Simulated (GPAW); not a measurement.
Entries from a set of simulations; values are calculated unless marked as measured.

### How C absorbs and reflects light

The structure is cubic, space group Fd-3m (No. 227). Conventional cell: a = 3.567 Å, b = 3.567 Å, c = 3.567 Å, α = 90.00°, β = 90.00°, γ = 90.00°. Nearest to C lie 4 C at 1.54 Å.

```xyz
2
Lattice="0.0000 1.7834 1.7834 1.7834 0.0000 1.7834 1.7834 1.7834 0.0000" Properties=species:S:1:pos:R:3 pbc="T T T"
C     2.6751    2.6751    2.6751
C     1.7834    1.7834    1.7834
```

| Item | Value |
| --- | --- |
| method | DFT, PBE, plane-wave PAW (GPAW data sets), scalar-relativistic, RPA, optical limit (and 2 further levels or steps) |
| program | GPAW 26.7.0 |
| settings of one run | response mesh 17×17×17, line width 0.12 eV, local field cutoff 50 eV, cutoff 550 eV, RPA kernel |
| cost | 3 runs, 27 s in all on 1 thread of Arm Neoverse V1, shared host (the runs of this entry) |
| notes | Excitons and phonon-assisted transitions are missing; PBE gaps are as a rule too small, which pulls the onset down and ε∞ up. Distinct maxima of Im ε, read by a parabola through the highest points, lie at 6.74 eV (3.6), 11.06 eV (24), 11.70 eV (23) and 13.58 eV (9.7). |
| electronic dielectric constant ε∞, mean over x, y and z (by symmetry where fewer were run) (RPA) | 5.78 |
| main peak of Im epsilon, first axis | 11.1 eV |

At this level (PBE, RPA) C has ε∞ = 5.78 and n = 2.41 at 1550 nm, and Im ε peaks at 11.1 eV. On the mesh the gap is 4.14 eV and the least direct gap 5.60 eV, so on this mesh the band edges lie at different points.

[Machine, clock and banner lines and Python warnings are left out of the logs.]

[Logs are printed without paths, hosts, clocks, repeated set-up lines and the standing remarks that a program may print on its own settings, such as how far it seeks lower states.]

[Hosts, paths, dates, database ids (printed as entryN), source tags and the programs' standing remarks are cut or masked in the printed files.]
